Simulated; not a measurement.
# The vacancy V_Sr in SrO (Fm-3m) at charge +1, part 2 of 2

Aim: the structure, spin and electronic states of V_Sr in SrO (Fm-3m) with charge +1. The model is a cell of 64 host atoms with 1 Sr taken out.

Plane-wave PAW DFT, r2SCAN; relaxation and single points of a defect supercell at fixed charge in a uniform background.

So far: Starting point; Relaxation, r2SCAN.

### 3. Single point on the relaxed structure

Level of this step: plane-wave PAW DFT, r2SCAN; single point of a charged defect supercell on the structure relaxed with r2SCAN; PAW set soft_1.

The relaxed structure is kept and the sampling changed to a 2×2×2 shifted mesh. This run also reports how far each state near the gap is spread, and the spin density at the nuclei.

The sampling is now a 2×2×2 shifted mesh.

Contents of qp1_M1.point/input.yaml:

```yaml
crystal:
  checkpoint: "../qp1_M1.relax.run"
  host: checkpoint
total_charge: 1
basis:
  ecutwfc: 500
  xc_grid: 2
hamiltonian:
  xc: r2scan
  pseudopotentials: { kind: paw, paw: { folder: soft_1 } }
kpoints:
  mp_grid: { grid: [2, 2, 2], shift: [0.5, 0.5, 0.5] }
magnetization:
  spin_polarized: true
  initial_magnetization: 1
  spin_locking: { lock_magnetization: hard }
scf:
  occupations: { method: fermi_dirac, width: 0.01 }
  max_iter: 100
output:
  forces: true
  eigenvalues: true
  charged_corrections:
    epsilon: 3.86
    static_epsilon: 21.43
    defect_position: [0.25, 0.5, 0.5]
  eigenstates: { localisation: true }
  populations: true
  efg: {}
checkpoint:
  read: "../qp1_M1.relax.run"
  write: "../qp1_M1.point.run"
  compress: false
  write_wavefunctions: false
  write_every: 100000
```

Run with:

```
$ dft run input.yaml --threads 4 --pin off --max-ram 15073MiB --backend cpu --events-out ev --progress --plain --runs-dir out
```

Numbers of over 12 decimals in the logs are rounded to 6 here.

The log of the run:

```text
[...]
crystal.checkpoint: the structure is that of <dir>, a `relax` run, at its step 6: its result, under r2scan at a charge of 1 e; 63 atoms read, 0 with a starting moment; crystal.structure_sha256 for this input is
Sr: output.efg is read without spin–orbit coupling, which moves field gradients at and beside such atoms by some per cent and up to a factor of two; PAW files take it under magnetization.noncollinear and magnetization.spin_orbit
[...]
Crystal: 63 atoms, lattice volume = 1099.279 Å³
Basis set: ecut = 500 eV, 28017 PW (Γ), exchange–correlation on 160×160×160 points (8 copies of the dense FFT grid, shifted against one another)
Bands: 314, of which v1, the nominal top of the filled ones, is band 251 counted from 1 (250 counted from 0)
Symmetry: 1 space group operations
[...]
k-points: 4 of 8 (time reversal used)
[...]
Stability of the state it starts from, as read at its close in the collinear treatment: not read, because the mixer in use, unlike msr1, does not test its closes by its own steps (another_mixer); its run was given moments
Starting moments: Σ|m| = 1 μB on 63 of 63 sites; this step starts from the density that it was given
[...]
SCF iter   1: F=—  HF=-128510.025555 eV  |F-HF|=—  |Δ(HF+E_count)|=         —  Δρ=1.66e-3 (↑1.66e-3 ↓4.09e-4)  dr2=3.26e-2  dr2_τ=3.65e-4  dr2_m=7.44e-3  M=1.000 μB ∫|m|=3.326 μB  β_m=1.20  ethr=6.58e-6  ⟨swp⟩=11.6  Hψ=23526  notcnv=0  defer=57
[...]
spin=Collinear: Kerker preconditioning applied to the charge; magnetization (m = ρ↑ − ρ↓) channel mixes plain (no charge-response kernel on spin).
SCF iter   2: F=—  HF=-128510.028952 eV  |F-HF|=—  |Δ(HF+E_count)|=   3.40e-3  Δρ=1.01e-3 (↑1.01e-3 ↓6.14e-4)  dr2=2.40e-2  dr2_τ=6.83e-5  dr2_m=6.48e-4  M=1.000 μB ∫|m|=3.311 μB  β_m=1.20  ethr=6.51e-6  ⟨swp⟩=2.0  Hψ=4684  notcnv=0  defer=440  κ⁻¹=1.0e0(r=1)
[...]
SCF iter  27: F=-128510.028539 eV  HF=-128510.028539 eV  |F-HF|=4.50e-8  |Δ(HF+E_count)|=   4.14e-8  Δρ=9.47e-7 (↑9.44e-7 ↓9.47e-7)  dr2=3.81e-8  dr2_τ=3.42e-10  dr2_m=1.94e-9  M=1.000 μB ∫|m|=3.303 μB  ethr=2.00e-11  ⟨swp⟩=3.0  Hψ=8033  notcnv=0
SCF 1 converged in 27 iterations: F = -128510.028539 eV  dr2 = 3.81e-8
[...]
this state was not tested for a lower state beside it, because the mixer in use, unlike msr1, does not test its closes by its own steps (another_mixer; see scf.mixing.algorithm and scf.lower_state_search)
SCF converged after 27 iterations
Magnetization: 1.0000 μB (251.0000 up, 250.0000 down)
Absolute magnetization: 3.2970 μB (∫|ρ↑−ρ↓|, with the PAW one-centre terms)
[...]
Per-site moments (μB) at R_I (Å): [(0.000751398, 1.059426), (0.0008112, 1.061246), (-2.312287814390948e-5, 1.058234), [... 60 left out ...]
Free energy (F): -128510.028539 eV
[...]
Internal energy: -128510.013142 eV  (E = F + TS)
E sigma→0 (E₀):  -128510.020840 eV
Entropy (-TS):   -0.015397 eV (-0.244 meV/atom)
Fermi energy:    6.994333 (↑ 6.970010, ↓ 7.182745) eV
[...]
--- Forces (eV/Å), atoms counted from 1 ---
  atom   1  Sr     0.00491899     0.00223666    -0.02596556
  atom   2  Sr    -0.00496271    -0.00222914    -0.00263874
  [... 9 atoms left out ...]
  atom  12  Sr    -0.00376154    -0.00830945     0.00654723
  [... 3 atoms left out ...]
  atom  16  O      0.02682990     0.00219323     0.03037311
  [... 6 atoms left out ...]
  atom  23  O      0.03254419     0.03276414    -0.00757075
  [... 1 atom left out ...]
  atom  25  Sr    -0.00837923    -0.00378194     0.00869142
  [... 1 atom left out ...]
  atom  27  Sr    -0.00030848     0.00912603     0.01006026
  atom  28  O      0.00163014     0.02718109     0.02941363
  [... 1 atom left out ...]
  atom  30  O     -0.03130961    -0.03231461     0.00308679
  atom  31  O     -0.02830727    -0.00135580    -0.03480029
  [... 24 atoms left out ...]
  atom  56  Sr     0.00953984    -0.00048550     0.00895081
  [... 3 atoms left out ...]
  atom  60  O     -0.00126749    -0.02651341    -0.03497506
  [... 3 atoms left out ...]
  max |Σ_I F_I| component: 9.35e-2 eV/Å
--- PAW observables at the nuclei: V_zz in 10²¹ V/m², potentials from the cell's mean, atoms counted from 1 ---
  [... 22 lines on atoms farther from the defect left out ...]
  atom  12  Sr V_zz =    +2.042863   η = 0.1049   by run symmetry: allowed
            electrostatic potential = -5510.782996 V   contact ρ = 414135.370352 e/Å³   contact ρ_s (e/Å³): all electrons -0.098834, valence -0.093121
  [... 6 lines on atoms farther from the defect left out ...]
  atom  16  O  V_zz =    +8.410263   η = 0.0049   by run symmetry: allowed
[...]
atom  23  O  V_zz =    +8.327253   η = 0.0009   by run symmetry: allowed
[...]
atom  25  Sr V_zz =    +2.039796   η = 0.1036   by run symmetry: allowed
[...]
atom  27  Sr V_zz =    +2.022097   η = 0.2767   by run symmetry: allowed
[...]
atom  28  O  V_zz =    +8.406929   η = 0.0053   by run symmetry: allowed
[...]
atom  30  O  V_zz =    +8.306629   η = 0.0007   by run symmetry: allowed
[...]
atom  31  O  V_zz =    +8.406631   η = 0.0053   by run symmetry: allowed
[...]
atom  56  Sr V_zz =    +2.024713   η = 0.2866   by run symmetry: allowed
[...]
atom  60  O  V_zz =    +8.404818   η = 0.0048   by run symmetry: allowed
[...]
--- Charged-cell corrections in eV (Makov–Payne, q = +1.000 e, ε = 3.860 of the electrons, 21.430 with the ions) ---
[...]
E_corr1          = +0.512787  (monopole, q²α_M/2εL)
  F Makov-Payne    = n/a  (the rows are of the electrons' constant alone; dft place-levels tells what screens the charge)
[...]
--- Band table (eV; the first three rows and the last of 8) ---
[...]
[... further k-points left out ...]
--- Löwdin populations: 63 sites ---
  site symbol       q [e]    m [muB]
     0     Sr      8.3285     0.0016
     1     Sr      8.3282     0.0017
  [... 9 atoms left out ...]
    11     Sr      8.3177    -0.0029
  [... 3 atoms left out ...]
    15      O      7.1971     0.3435
  [... 6 atoms left out ...]
    22      O      7.1992     0.3392
  [... 1 atom left out ...]
    24     Sr      8.3177    -0.0029
  [... 1 atom left out ...]
    26     Sr      8.3175    -0.0029
    27      O      7.1971     0.3434
  [... 1 atom left out ...]
    29      O      7.1996     0.3385
    30      O      7.1972     0.3433
  [... 24 atoms left out ...]
    55     Sr      8.3176    -0.0029
  [... 3 atoms left out ...]
    59      O      7.1973     0.3432
  [... 3 atoms left out ...]
  spilling = 0.017365 (of n_electrons = 501.000000)
```

It took 11 min on 4 threads of Arm Neoverse V2, shared host; peak memory 8.4 GiB.

Under r2SCAN at a 2×2×2 shifted mesh the largest force component on this structure is 0.03 eV/Å.

States next to the filling edge at the first k-point, on the run's own zero (eigenstates.tsv). The participation number counts the atoms that a state is spread over, of 63; bands count from 0.

```
spin  band  energy (eV)  occupation  participation  largest share on  share
down   244        6.843        1.00           17.2               O24   0.11
down   245        6.852        1.00           20.2               O13   0.09
down   246        6.854        1.00           22.8               O38   0.07
down   247        6.908        1.00           23.1               O14   0.07
down   248        6.910        1.00           24.2                O6   0.07
down   249        7.008        1.00            9.0               O23   0.14
down   250        7.359        0.00            5.2               O23   0.29
down   251        7.360        0.00            5.1               O16   0.22
down   252       11.608        0.00           56.5              Sr34   0.03
down   253       11.614        0.00           55.1              Sr42   0.03
down   254       11.616        0.00           55.3              Sr34   0.03
  up   246        6.869        1.00           21.7               O53   0.09
  up   247        6.922        0.99           23.5                O6   0.07
  up   248        6.922        0.99           23.5               O47   0.07
  up   249        6.925        0.99           22.7               O21   0.08
  up   250        6.966        0.60           23.0               O38   0.08
  up   251        6.971        0.48           22.4               O39   0.07
  up   252       11.604        0.00           56.7              Sr34   0.03
  up   253       11.613        0.00           55.2              Sr42   0.03
  up   254       11.615        0.00           55.5              Sr34   0.03
  up   255       12.158        0.00           56.2               Sr1   0.02
  up   256       12.174        0.00           54.3              Sr42   0.03
```

Löwdin populations of the atoms near the centre, and their excess over far atoms of the same element, which can also hold differences between inequivalent host sites (the log counts sites from 0):

```
atom  distance from the centre (Å)  electrons  excess
 O30                          2.78      7.200  -0.145
 O60                          2.79      7.197  -0.147
 O31                          2.79      7.197  -0.147
 O28                          2.79      7.197  -0.148
 O16                          2.79      7.197  -0.148
 O23                          2.79      7.199  -0.145
Sr12                          3.60      8.318  -0.010
Sr25                          3.60      8.318  -0.010
```

The largest moments in the atoms' spheres: O16 0.31, O28 0.31, O31 0.31, O60 0.31, O23 0.31, O30 0.31 μB.

From the caveats of place-levels on the r2SCAN run of this state at a 2×2×2 shifted mesh, each cut to its opening words:

- charge +1 (1 μB): it parts from the run at its places by a charge that spreads by about 3.2 Å along one vector (1.8 Å or more is wide), by its potential at epsilon 3.86, taken [...]
- charge +1 (1 μB): a band-filling correction moves a carrier to the host's band edge, which changes its energy by -0.222 eV
- charge +1 (1 μB): its moments are held at its close (magnetization.spin_locking), by a field of 0.024 eV a Bohr magneton, and its energy and levels are of the state that this [...]
- charge +1 (1 μB): flagged: stability check not made

### 4. Summary of results

```yaml
charge: +1
total_moment: 1.00 μB, locked in the input
energy_gained_in_the_first_finished_relaxation_of_this_state_as_set_up: 1.33 eV, from the randomly displaced start
largest_displacement_from_the_ideal_sites: 0.21 Å
atoms_nearest_to_the_centre: O 2.78, O 2.79, O 2.79, O 2.79, O 2.79, O 2.79 Å
states_at_the_filling_edge: filled in part
largest_moment_in_an_atom_s_sphere: 0.31 μB on O16; 5 others come within a tenth of that
```

**Reading.** At charge +1 the cell relaxes by 1.33 eV from its start (a figure that depends in part on that start) in its first finished relaxation; after the last one (r2SCAN) atoms stand up to 0.21 Å from the ideal sites. place-levels (r2SCAN) holds charge +1 at 1 μB, and puts (+1/0) at 0.00 eV (with band filling) above the valence top, with a gap of 3.80 eV. The energy fell by 1.331 eV from the randomly displaced start; against the sites as typed, O60 ends farthest off, by 0.21 Å, once the mean shift is taken out. Against a neutral run at the same places, place-levels reads the difference in charge as wide (3.24 Å where it is widest against the cell, wide from 1.79 Å); the carrier so read can be that of either run. Under r2SCAN at a 2×2×2 shifted mesh, some levels at the filling edge are filled in part, under a smearing of 0.01 eV. Under r2SCAN at a 2×2×2 shifted mesh, the place-levels run that reads this state adds a band-filling term of -0.22 eV, which it does where it finds carriers beyond a band edge of the host. Keep in mind: r2SCAN makes the gap too small and tends to spread out bound carriers.

[Logs are printed without paths, hosts, clocks, repeated set-up lines and the standing remarks that a program may print on its own settings, such as how far it seeks lower states.]

[Hosts, paths, dates, database ids (printed as entryN), source tags and the programs' standing remarks are cut or masked in the printed files.]

[A defect's name tells the site on which it was built; relaxed atoms can leave that site.]

[For some hosts the program warned that the k-mesh of the response run may be too coarse for force constants and the static dielectric constant; such warnings are not shown here.]
